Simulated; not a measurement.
# The complex V_Mg-V_H in MgH2 (P4_2/mnm) at charge +1

How does the lattice of MgH2 (P4_2/mnm) respond to V_Mg-V_H at charge +1, and which states lie at the filling edge? The model is a cell of 72 host atoms with 1 Mg and 1 H taken out.

Main program and level: unnamed code; plane-wave PAW DFT, PBEsol; relaxation and single points of a defect supercell at fixed charge in a uniform background.

## (1) The starting structure

The cell holds 70 atoms: 23 Mg and 47 H. Cell: a = 8.954 Å, b = 8.954 Å, c = 9.023 Å, α = 90.0°, β = 90.0°, γ = 90.0°. It derives from MgH2 (space group P4_2/mnm). Nearest the centre at fractional (0.576, 0.576, 0.667): H28 at 2.17 Å, H48 at 2.17 Å, H54 at 2.17 Å, H34 at 2.17 Å, Mg61 at 2.67 Å, Mg67 at 2.67 Å, H15 at 2.89 Å, H65 at 3.16 Å. The cell carries charge +1.

As a file:

```xyz
70
Lattice="8.9544 0.0000 0.0000 0.0000 8.9544 0.0000 0.0000 0.0000 9.0232" Properties=species:S:1:pos:R:3 pbc="T T T"
Mg    2.2386    2.2386    1.5039
Mg    0.0000    0.0000    0.0000
H     3.1141    3.1141    0.0000
H     3.6017    0.8755    1.5039
H     1.3631    1.3631    0.0000
H     0.8755    3.6017    1.5039
Mg    2.2386    2.2386    4.5116
Mg    0.0000    0.0000    3.0077
H     3.1141    3.1141    3.0077
H     3.6017    0.8755    4.5116
H     1.3631    1.3631    3.0077
H     0.8755    3.6017    4.5116
Mg    2.2386    2.2386    7.5194
Mg    0.0000    0.0000    6.0155
H     3.1141    3.1141    6.0155
H     3.6017    0.8755    7.5194
H     1.3631    1.3631    6.0155
H     0.8755    3.6017    7.5194
Mg    2.2386    6.7158    1.5039
Mg    0.0000    4.4772    0.0000
H     3.1141    7.5913    0.0000
H     3.6017    5.3527    1.5039
H     1.3631    5.8403    0.0000
H     0.8755    8.0789    1.5039
Mg    2.2386    6.7158    4.5116
Mg    0.0000    4.4772    3.0077
H     3.1141    7.5913    3.0077
H     3.6017    5.3527    4.5116
H     1.3631    5.8403    3.0077
H     0.8755    8.0789    4.5116
Mg    2.2386    6.7158    7.5194
Mg    0.0000    4.4772    6.0155
H     3.1141    7.5913    6.0155
H     3.6017    5.3527    7.5194
H     1.3631    5.8403    6.0155
H     0.8755    8.0789    7.5194
Mg    6.7158    2.2386    1.5039
Mg    4.4772    0.0000    0.0000
H     7.5913    3.1141    0.0000
H     8.0789    0.8755    1.5039
H     5.8403    1.3631    0.0000
H     5.3527    3.6017    1.5039
Mg    6.7158    2.2386    4.5116
Mg    4.4772    0.0000    3.0077
H     7.5913    3.1141    3.0077
H     8.0789    0.8755    4.5116
H     5.8403    1.3631    3.0077
H     5.3527    3.6017    4.5116
Mg    6.7158    2.2386    7.5194
Mg    4.4772    0.0000    6.0155
H     7.5913    3.1141    6.0155
H     8.0789    0.8755    7.5194
H     5.8403    1.3631    6.0155
H     5.3527    3.6017    7.5194
Mg    6.7158    6.7158    1.5039
Mg    4.4772    4.4772    0.0000
H     7.5913    7.5913    0.0000
H     8.0789    5.3527    1.5039
H     5.8403    5.8403    0.0000
H     5.3527    8.0789    1.5039
Mg    6.7158    6.7158    4.5116
Mg    4.4772    4.4772    3.0077
H     7.5913    7.5913    3.0077
H     8.0789    5.3527    4.5116
H     5.8403    5.8403    3.0077
H     5.3527    8.0789    4.5116
Mg    6.7158    6.7158    7.5194
H     7.5913    7.5913    6.0155
H     8.0789    5.3527    7.5194
H     5.3527    8.0789    7.5194
```

Screening for the image-charge correction: ε∞ = (4.16, 4.16, 4.21), ε0 = (11.89, 11.89, 8.50), from a response run on this crystal (DFPT, PBEsol) at that run's own cell.

The cell's shortest repeat is 9.0 Å.

Spin is on, and the cell's moment is fixed at 2 μB.

## (2) Geometry, PBEsol

Each atom starts 0.05 Å or so off its site in a random direction: a symmetric start keeps its symmetry, and would miss off-centre moves and Jahn–Teller distortions. Forces are taken at one point at (¼, ¼, ¼). The cell holds 1 electron fewer than the neutral one, with a uniform background that keeps it neutral on the whole. The moment is locked at 2 μB to get this spin state; other moments, where tried, are runs of their own.

The input, qp1_M2.relax/input.yaml:

```yaml
crystal:
  lattice:
    - [4.47718515, 0.0, 0.0]
    - [0.0, 4.47718515, 0.0]
    - [0.0, 0.0, 3.0077407]
  atoms:
    - { symbol: Mg, position: [0.5, 0.5, 0.5] }
    - { symbol: Mg, position: [0.0, 0.0, 0.0] }
    - { symbol: H, position: [0.69554375, 0.69554375, 0.0] }
    - { symbol: H, position: [0.80445625, 0.19554375, 0.5] }
    - { symbol: H, position: [0.30445625, 0.30445625, 0.0] }
    - { symbol: H, position: [0.19554375, 0.80445625, 0.5] }
  supercell: [2, 2, 3]
  defects: [{ vacancy: 67 }, { vacancy: 70 }]
total_charge: 1
basis:
  ecutwfc: 420
  xc_grid: 2
hamiltonian:
  xc: pbesol
kpoints:
  mp_grid: { grid: [1, 1, 1], shift: [0.25, 0.25, 0.25] }
magnetization:
  spin_polarized: true
  initial_magnetization: 2
  spin_locking: { lock_magnetization: hard }
scf:
  occupations: { method: fixed }
  max_iter: 60
output:
  forces: true
  charged_corrections:
    epsilon: [4.16, 4.16, 4.21]
    static_epsilon: [11.89, 11.89, 8.5]
    defect_position: [0.576114, 0.576114, 0.666667]
relax:
  f_tol: 0.02
  max_steps: 80
  random_displacement: { amplitude: 0.05, seed: 6940 }
checkpoint:
  write: "../qp1_M2.relax.run"
  compress: false
  write_wavefunctions: true
  write_every: 100000
```

The run is started by

```bash
> dft run input.yaml --threads 4 --pin off --max-ram 7536MiB --backend cpu --events-out ev --progress --plain --runs-dir out
```

Numbers of over 12 decimals in the logs are rounded to 6 here.

The program printed:

```text
[... repeated set-up lines and file paths are left out, and long positions are rounded to six places ...]
Engine: dft, aarch64-unknown-linux-gnu
Pseudopotentials: kind: paw
Pseudopotential: Mg, paw, valence charge 10, recommended cutoff 420 eV (normal), Mg.paw
Pseudopotential: H, paw, valence charge 1, recommended cutoff 420 eV (normal), H.paw
Functional definition: PBEsol
  exchange = pbesol_x
  correlation = pbesol_c
Crystal: 70 atoms, lattice volume = 723.489 Å³
Basis set: ecut = 420 eV, 14111 PW (Γ), exchange–correlation on 120×120×128 points (8 copies of the dense FFT grid, shifted against one another)
Bands: 209, of which v1, the nominal top of the filled ones, is band 138 counted from 1 (137 counted from 0)
Symmetry: 1 space group operations
k-points: 1
Non-local potential: Mg, projectors of the file, l = 0: 3, l = 1: 2, l = 2: 1
Non-local potential: H, projectors of the file, l = 0: 2, l = 1: 1
PAW form: soft (Blöchl's): semilocal exchange-correlation on the pseudo side does not see the compensation charge
PAW frozen core: Mg, regenerated for the run's functional, and the local potential with it (the file was generated under x = pbe(κ = 0.804, μ = 0.219515), c = pbe(β = 0.066725))
PAW one-centre angular grid: Mg, 110 points (default); XC on 64 Gauss nodes
PAW one-centre angular grid: H, 110 points (default); XC on 64 Gauss nodes
Initial density: superposition of atomic densities (chi_scale 0.1, normalization cell, long waves kept (reshape's long-wave potential 0.02 eV rms))
Starting moments: Σ|m| = 2 μB on 70 of 70 sites
Initial wavefunctions: pseudopotential atomic-orbital guess
Functional: x = pbesol(κ = 0.804, μ = 0.123457), c = pbesol(β = 0.046)
SCF iter   1: F=—  HF=-44734.509302 eV  |F-HF|=—  |Δ(HF+E_count)|=         —  Δρ=3.78e-2 (↑3.78e-2 ↓3.64e-2)  dr2=3.68e1  dr2_m=2.99e-1  M=2.000 μB ∫|m|=2.046 μB  β_m=0.30  ethr=3.10e-3  ⟨swp⟩=5.0  Hψ=1144  notcnv=0  defer=134
preconditioner: auto → Resta (q_TF=auto, 2.323 Å⁻¹)  ε∞=2.5  [insulator: Δε(μ)=0.078 eV  Ē_g=10.951 eV  n_scr=154 (ndim 8)  ℏωp=13.2 eV  f_vac=0.002  ε∞_Penn≈2.5]
spin=Collinear: Resta preconditioning applied to the charge; magnetization (m = ρ↑ − ρ↓) channel mixes plain (no charge-response kernel on spin).
SCF iter   2: F=—  HF=-44727.831631 eV  |F-HF|=—  |Δ(HF+E_count)|=    6.68e0  Δρ=2.56e-2 (↑2.56e-2 ↓2.51e-2)  dr2=1.82e1  dr2_m=1.97e-1  M=2.000 μB ∫|m|=2.035 μB  β_m=0.58  ethr=3.10e-3  ⟨swp⟩=2.0  Hψ=458  notcnv=0  defer=138
SCF iter   3: F=—  HF=-44724.672598 eV  |F-HF|=—  |Δ(HF+E_count)|=    3.16e0  Δρ=2.25e-2 (↑5.93e-3 ↓2.25e-2)  dr2=1.27e1  dr2_m=6.02e-1  M=2.000 μB ∫|m|=2.190 μB  β_m=0.47  ethr=3.10e-3  ⟨swp⟩=3.0  Hψ=392  notcnv=0  defer=138
SCF iter   4: F=—  HF=-44722.737027 eV  |F-HF|=—  |Δ(HF+E_count)|=    1.94e0  Δρ=1.29e-2 (↑2.77e-3 ↓1.29e-2)  dr2=3.30e0  dr2_m=2.23e-1  M=2.000 μB ∫|m|=2.096 μB  β_m=0.46  ethr=3.10e-3  ⟨swp⟩=2.0  Hψ=439  notcnv=0  defer=138
SCF iter   5: F=—  HF=-44722.399287 eV  |F-HF|=—  |Δ(HF+E_count)|=   3.38e-1  Δρ=1.09e-2 (↑1.93e-3 ↓1.09e-2)  dr2=2.61e0  dr2_m=1.82e-1  M=2.000 μB ∫|m|=2.103 μB  β_m=0.73  ethr=1.20e-3  ⟨swp⟩=2.0  Hψ=361  notcnv=0  defer=137
SCF iter   6: F=—  HF=-44722.650166 eV  |F-HF|=—  |Δ(HF+E_count)|=   2.51e-1  Δρ=1.23e-2 (↑1.49e-3 ↓1.23e-2)  dr2=3.79e0  dr2_m=2.16e-1  M=2.000 μB ∫|m|=2.125 μB  β_m=0.53  ethr=9.46e-4  ⟨swp⟩=3.0  Hψ=360  notcnv=0  defer=138
SCF iter   7: F=—  HF=-44722.363680 eV  |F-HF|=—  |Δ(HF+E_count)|=   2.86e-1  Δρ=9.88e-3 (↑7.98e-4 ↓9.88e-3)  dr2=2.33e0  dr2_m=1.48e-1  M=2.000 μB ∫|m|=2.108 μB  β_m=0.77  ethr=9.46e-4  ⟨swp⟩=1.0  Hψ=434  notcnv=0  defer=138
SCF iter   8: F=—  HF=-44722.190932 eV  |F-HF|=—  |Δ(HF+E_count)|=   1.73e-1  Δρ=5.49e-3 (↑3.22e-4 ↓5.49e-3)  dr2=6.01e-1  dr2_m=4.91e-2  M=2.000 μB ∫|m|=2.071 μB  β_m=0.50  ethr=8.43e-4  ⟨swp⟩=2.0  Hψ=313  notcnv=0  defer=137
SCF iter   9: F=—  HF=-44722.167818 eV  |F-HF|=—  |Δ(HF+E_count)|=   2.31e-2  Δρ=4.64e-3 (↑2.08e-4 ↓4.64e-3)  dr2=4.09e-1  dr2_m=3.63e-2  M=2.000 μB ∫|m|=2.068 μB  β_m=0.75  ethr=2.18e-4  ⟨swp⟩=1.0  Hψ=358  notcnv=0  defer=136
SCF iter  10: F=—  HF=-44722.169216 eV  |F-HF|=—  |Δ(HF+E_count)|=   1.40e-3  Δρ=6.43e-3 (↑1.98e-4 ↓6.43e-3)  dr2=9.06e-1  dr2_m=6.76e-2  M=2.000 μB ∫|m|=2.079 μB  β_m=0.64  ethr=1.48e-4  ⟨swp⟩=2.0  Hψ=311  notcnv=0  defer=136
SCF iter  11: F=—  HF=-44722.156818 eV  |F-HF|=—  |Δ(HF+E_count)|=   1.24e-2  Δρ=4.73e-3 (↑1.24e-4 ↓4.73e-3)  dr2=4.59e-1  dr2_m=3.68e-2  M=2.000 μB ∫|m|=2.069 μB  β_m=0.49  ethr=1.48e-4  ⟨swp⟩=1.0  Hψ=285  notcnv=0  defer=134
SCF iter  12: F=—  HF=-44722.152584 eV  |F-HF|=—  |Δ(HF+E_count)|=   4.23e-3  Δρ=4.52e-3 (↑1.09e-4 ↓4.52e-3)  dr2=4.32e-1  dr2_m=3.39e-2  M=2.000 μB ∫|m|=2.068 μB  β_m=0.75  ethr=1.48e-4  ⟨swp⟩=1.0  Hψ=285  notcnv=0  defer=133
SCF iter  13: F=—  HF=-44722.161143 eV  |F-HF|=—  |Δ(HF+E_count)|=   8.56e-3  Δρ=6.57e-3 (↑7.98e-5 ↓6.57e-3)  dr2=9.28e-1  dr2_m=7.13e-2  M=2.000 μB ∫|m|=2.081 μB  β_m=0.54  ethr=1.48e-4  ⟨swp⟩=1.0  Hψ=285  notcnv=0  defer=133
SCF iter  14: F=—  HF=-44722.154382 eV  |F-HF|=—  |Δ(HF+E_count)|=   6.76e-3  Δρ=5.84e-3 (↑3.79e-5 ↓5.84e-3)  dr2=7.28e-1  dr2_m=5.64e-2  M=2.000 μB ∫|m|=2.074 μB  β_m=0.54  ethr=1.48e-4  ⟨swp⟩=1.0  Hψ=285  notcnv=0  defer=133
SCF iter  15: F=—  HF=-44722.149745 eV  |F-HF|=—  |Δ(HF+E_count)|=   4.64e-3  Δρ=3.56e-3 (↑5.31e-5 ↓3.56e-3)  dr2=2.27e-1  dr2_m=2.09e-2  M=2.000 μB ∫|m|=2.070 μB  β_m=0.34  ethr=1.48e-4  ⟨swp⟩=1.0  Hψ=285  notcnv=0  defer=133
SCF iter  16: F=—  HF=-44722.147754 eV  |F-HF|=—  |Δ(HF+E_count)|=   1.99e-3  Δρ=2.26e-3 (↑3.71e-5 ↓2.26e-3)  dr2=9.73e-2  dr2_m=8.50e-3  M=2.000 μB ∫|m|=2.061 μB  β_m=0.21  ethr=8.23e-5  ⟨swp⟩=1.0  Hψ=285  notcnv=0  defer=133
SCF iter  17: F=-44721.785463 eV  HF=-44722.149612 eV  |F-HF|=3.64e-1  |Δ(HF+E_count)|=   1.86e-3  Δρ=5.00e-3 (↑5.22e-5 ↓5.00e-3)  dr2=5.12e-1  dr2_m=4.16e-2  M=2.000 μB ∫|m|=2.067 μB  β_m=0.36  ethr=3.53e-5  ⟨swp⟩=1.0  Hψ=285  notcnv=0  defer=133  recentre
SCF iter  18: F=-44722.064003 eV  HF=-44722.148061 eV  |F-HF|=8.41e-2  |Δ(HF+E_count)|=   1.55e-3  Δρ=2.48e-3 (↑3.92e-5 ↓2.48e-3)  dr2=1.20e-1  dr2_m=1.01e-2  M=2.000 μB ∫|m|=2.060 μB  β_m=0.31  ethr=3.53e-5  ⟨swp⟩=1.0  Hψ=285  notcnv=0  defer=133
SCF iter  19: F=-44722.140342 eV  HF=-44722.146958 eV  |F-HF|=6.62e-3  |Δ(HF+E_count)|=   1.10e-3  Δρ=7.46e-4 (↑3.83e-5 ↓7.46e-4)  dr2=1.00e-2  dr2_m=9.58e-4  M=2.000 μB ∫|m|=2.057 μB  β_m=0.57  ethr=3.53e-5  ⟨swp⟩=1.0  Hψ=358  notcnv=0  defer=133
[...]
relax step  31: F+E_penalty+E_count = -44724.58311531 eV  Δ(F+E_penalty+E_count) = -5.504e-3 eV  max|allowed force component| = 2.622e-1 eV/Å  Δτ_max = 0.1342 Å  (5 SCF iters, dr2 threshold 1.93e-5 eV, accepted)
relax step  32: F+E_penalty+E_count = -44724.58638320 eV  Δ(F+E_penalty+E_count) = -3.268e-3 eV  max|allowed force component| = 8.101e-2 eV/Å  Δτ_max = 0.1049 Å  (5 SCF iters, dr2 threshold 1.53e-5 eV, accepted)
relax step  33: F+E_penalty+E_count = -44724.59317963 eV  Δ(F+E_penalty+E_count) = -6.796e-3 eV  max|allowed force component| = 4.055e-2 eV/Å  Δτ_max = 0.0296 Å  (5 SCF iters, dr2 threshold 6.26e-7 eV, accepted)
relax step  34: F+E_penalty+E_count = -44724.59359143 eV  Δ(F+E_penalty+E_count) = -4.118e-4 eV  max|allowed force component| = 2.405e-2 eV/Å  Δτ_max = 0.0301 Å  (5 SCF iters, accepted)
relax step  35: F+E_penalty+E_count = -44724.59292171 eV  Δ(F+E_penalty+E_count) = +6.697e-4 eV  max|allowed force component| = 2.319e-2 eV/Å  Δτ_max = 0.0287 Å  (6 SCF iters, rejected (line search))
SCF iter   1: F=—  HF=-44724.595331 eV  |F-HF|=—  |Δ(HF+E_count)|=         —  Δρ=5.43e-4 (↑4.84e-4 ↓5.43e-4)  dr2=5.34e-3  dr2_m=2.42e-5  M=2.000 μB ∫|m|=2.049 μB  β_m=0.30  ethr=1.97e-5  ⟨swp⟩=5.0  Hψ=633  notcnv=0  defer=138
SCF iter   2: F=—  HF=-44724.594657 eV  |F-HF|=—  |Δ(HF+E_count)|=   6.74e-4  Δρ=3.88e-4 (↑3.46e-4 ↓3.88e-4)  dr2=2.80e-3  dr2_m=1.29e-5  M=2.000 μB ∫|m|=2.049 μB  β_m=0.65  ethr=1.94e-6  ⟨swp⟩=1.0  Hψ=434  notcnv=0  defer=138
SCF iter   3: F=—  HF=-44724.593940 eV  |F-HF|=—  |Δ(HF+E_count)|=   7.18e-4  Δρ=2.06e-5 (↑2.06e-5 ↓1.91e-5)  dr2=1.21e-5  dr2_m=1.38e-7  M=2.000 μB ∫|m|=2.049 μB  β_m=0.74  ethr=1.01e-6  ⟨swp⟩=2.0  Hψ=379  notcnv=0  defer=134
SCF iter   4: F=—  HF=-44724.593958 eV  |F-HF|=—  |Δ(HF+E_count)|=   1.84e-5  Δρ=6.36e-6 (↑6.36e-6 ↓6.20e-6)  dr2=9.61e-7  dr2_m=1.41e-8  M=2.000 μB ∫|m|=2.049 μB  β_m=0.87  ethr=4.39e-9  ⟨swp⟩=2.0  Hψ=413  notcnv=0  defer=132
iter 5 did not close the SCF: its close was put off for a magnetic moment that had not settled (scf_convergence_deferred on its scf_iter line)
SCF iter   5: F=-44724.593959 eV  HF=-44724.593959 eV  |F-HF|=2.57e-8  |Δ(HF+E_count)|=   5.80e-7  Δρ=1.13e-6 (↑1.12e-6 ↓1.13e-6)  dr2=3.59e-8  dr2_m=9.93e-10  M=2.000 μB ∫|m|=2.049 μB  β_m=0.93  ethr=3.62e-11  ⟨swp⟩=4.0  Hψ=987  notcnv=0
SCF iter   6: F=-44724.593959 eV  HF=-44724.593959 eV  |F-HF|=7.71e-10  |Δ(HF+E_count)|=   3.17e-8  Δρ=2.28e-7 (↑2.27e-7 ↓2.28e-7)  dr2=1.71e-9  dr2_m=2.67e-11  M=2.000 μB ∫|m|=2.049 μB  ethr=1.30e-11  ⟨swp⟩=1.0  Hψ=974  notcnv=0
SCF 36 converged in 6 iterations: F = -44724.593959 eV  dr2 = 1.71e-9
relax step  36: F+E_penalty+E_count = -44724.59395854 eV  Δ(F+E_penalty+E_count) = -3.671e-4 eV  max|allowed force component| = 8.057e-3 eV/Å  Δτ_max = 0.0140 Å  (6 SCF iters, accepted)
NSCF: frozen V_eff on 1 k-points
the band table was solved once a step of the walk had ended and its energy, with any forces and stress, was formed, with the checks that follow a solve (2063 applications of the Hamiltonian). They found nothing against the state; [...]
SCF converged after 6 iterations
Stability checked in part: among states of this total moment the steps that led to this state did not find it unstable. No probe was made; neither looks for a lower state of another moment (fixed_total_moment; see scf.lower_state_search)
Magnetization: 2.0000 μB (139.0000 up, 137.0000 down)
Absolute magnetization: 2.0489 μB (∫|ρ↑−ρ↓|, with the PAW one-centre terms)
Spin contamination: 0.0050 ħ² per cell (⟨S²⟩ above its minimum at these occupations)
Per-site moments (μB) at R_I (Å): [(0.00197616, 0.794164), (0.00146487, 0.788510), (0.013186, 0.792719), [... 67 left out ...]
Free energy (F): -44724.593959 eV
Harris-Foulkes:  -44724.593959 eV  (|F-HF|=7.71e-10)
Internal energy: -44724.593959 eV  (E = F + TS)
E sigma→0 (E₀):  -44724.593959 eV
Fermi energy:    4.206244 (↑ 4.206244, ↓ 1.778871) eV
--- Per-component energies (eV) ---
  E_band       = -8655.176263
  E_kinetic    = 2379.429981
  E_local      = -40458.544626  (includes V_loc(G=0)·N_el)
  E_nonlocal   = 2269.149543
  E_hartree    = 14592.493134
  E_xc         = -1071.777654
  E_vxc        = -1392.812313  (∫ρ·V_xc dr)
  E_paw        = -6486.643414  (= ΣΔE_a)
  E_vpaw       = -637.326790  (= ΣTr[D̂ρ^β])
  E_aug_tail   = -0.058210  (compensation charges beyond the density's cutoff)
  E_ewald      = -15949.996545
  E_core_change = 1.353832  (= ΣΔE_core)
  E_smearing   = -0.000000  (= −TS)
  E_closure    = -0.000000  (closes the sum)
  E_deformation_potential = 9.761151  (in the stress; not in F)
  Σ components = -44724.593959   (vs F -44724.593959, Δ=0.00e0)
--- Forces (eV/Å), atoms counted from 1 ---
  atom   1  Mg    -0.00272878    -0.00284223    -0.00226453
  atom   2  Mg     0.00334190     0.00088367    -0.00480761
  [... 12 atoms left out ...]
  atom  15  H      0.00285007     0.00085540    -0.00542528
  [... 12 atoms left out ...]
  atom  28  H      0.00461505    -0.00363704    -0.00255022
  [... 5 atoms left out ...]
  atom  34  H      0.00333536    -0.00162679    -0.00408080
  [... 13 atoms left out ...]
  atom  48  H     -0.00294545     0.00075851     0.00277167
  [... 5 atoms left out ...]
  atom  54  H     -0.00156135     0.00220313     0.00424789
  [... 4 atoms left out ...]
  atom  59  H     -0.00078973     0.00124302    -0.00107132
  [... 1 atom left out ...]
  atom  61  Mg     0.00095072     0.00050781    -0.00278226
  atom  62  Mg    -0.00079621    -0.00029731     0.00185149
  [... 2 atoms left out ...]
  atom  65  H      0.00076525     0.00093778     0.00087149
  [... 1 atom left out ...]
  atom  67  Mg     0.00334615     0.00347549     0.00116641
  [... 3 atoms left out ...]
  max |Σ_I F_I| component: 8.90e-6 eV/Å
--- Charged-cell corrections in eV (Makov–Payne, q = +1.000 e, ε = [11.890, 11.890, 8.500]) ---
  F (periodic)     = -44724.593959  (uncorrected; the corrections below are reported, never added to it)
  E_corr1          = +0.211756  (monopole, q²α_M/2ε̄L, of the cell on which ε is isotropic)
  F Makov-Payne    = -44724.382203  (F + E_corr1; no measured alignment; for a localised charge, not one spread in a band: unchecked)
  no potential alignment in this run, which stands beside a crystal: run the host's input off dft write-host-input, and read the two finished runs by dft place-levels (neither reads a slab, a wire or a sheet, whose cell leaves a vacuum)
--- Band table (eV) ---
  k-point 0 ↑: bands = ["-71.8159", "-71.8037", "-71.7770", "-71.6771", [... 201 left out ...] "12.5639", "12.6424", "12.6806", "12.7369"]
  k-point 0 ↓: bands = ["-71.7993", "-71.7857", "-71.7741", "-71.6721", [... 201 left out ...] "12.6723", "12.7267", "12.7780", "12.8224"]
--- Relaxed structure (36 steps of the walk, 31 accepted, 0 SCFs on fresh bases) ---
  F+E_penalty+E_count = -44724.59395854 eV   max|allowed force component| = 8.057e-3 eV/Å
  atoms:
    - { symbol: Mg, position: [0.258052, 0.251330, 0.167453] }
    - { symbol: Mg, position: [-0.002692, 0.009764, 0.003855] }
    [... 12 atoms left out ...]
    - { symbol: H, position: [0.450983, 0.347138, 0.633484] }
    [... 12 atoms left out ...]
    - { symbol: H, position: [0.404266, 0.599561, 0.500535] }
    [... 5 atoms left out ...]
    - { symbol: H, position: [0.357461, 0.549370, 0.781043] }
    [... 13 atoms left out ...]
    - { symbol: H, position: [0.519278, 0.365927, 0.571392] }
    [... 5 atoms left out ...]
    - { symbol: H, position: [0.429756, 0.599518, 0.786546] }
    [... 4 atoms left out ...]
    - { symbol: H, position: [0.654147, 0.652659, 0.002166] }
    [... 1 atom left out ...]
    - { symbol: Mg, position: [0.762824, 0.757257, 0.489999] }
    - { symbol: Mg, position: [0.492498, 0.513414, 0.339247] }
    [... 2 atoms left out ...]
    - { symbol: H, position: [0.663074, 0.646074, 0.335921] }
    [... 1 atom left out ...]
    - { symbol: Mg, position: [0.763652, 0.752735, 0.846288] }
    [... 3 atoms left out ...]
```

Run time: 6 min. Hardware: 4 threads of Arm Neoverse V1, shared host; peak memory 1.7 GiB; 24 min of CPU time.

[end of part 1 of 2]

[Logs are printed without paths, hosts, clocks, repeated set-up lines and the standing remarks that a program may print on its own settings, such as how far it seeks lower states.]

[Hosts, paths, dates, database ids (printed as entryN), source tags and the programs' standing remarks are cut or masked in the printed files.]

[A defect's name tells the site on which it was built; relaxed atoms can leave that site.]

[For some hosts the program warned that the k-mesh of the response run may be too coarse for force constants and the static dielectric constant; such warnings are not shown here.]
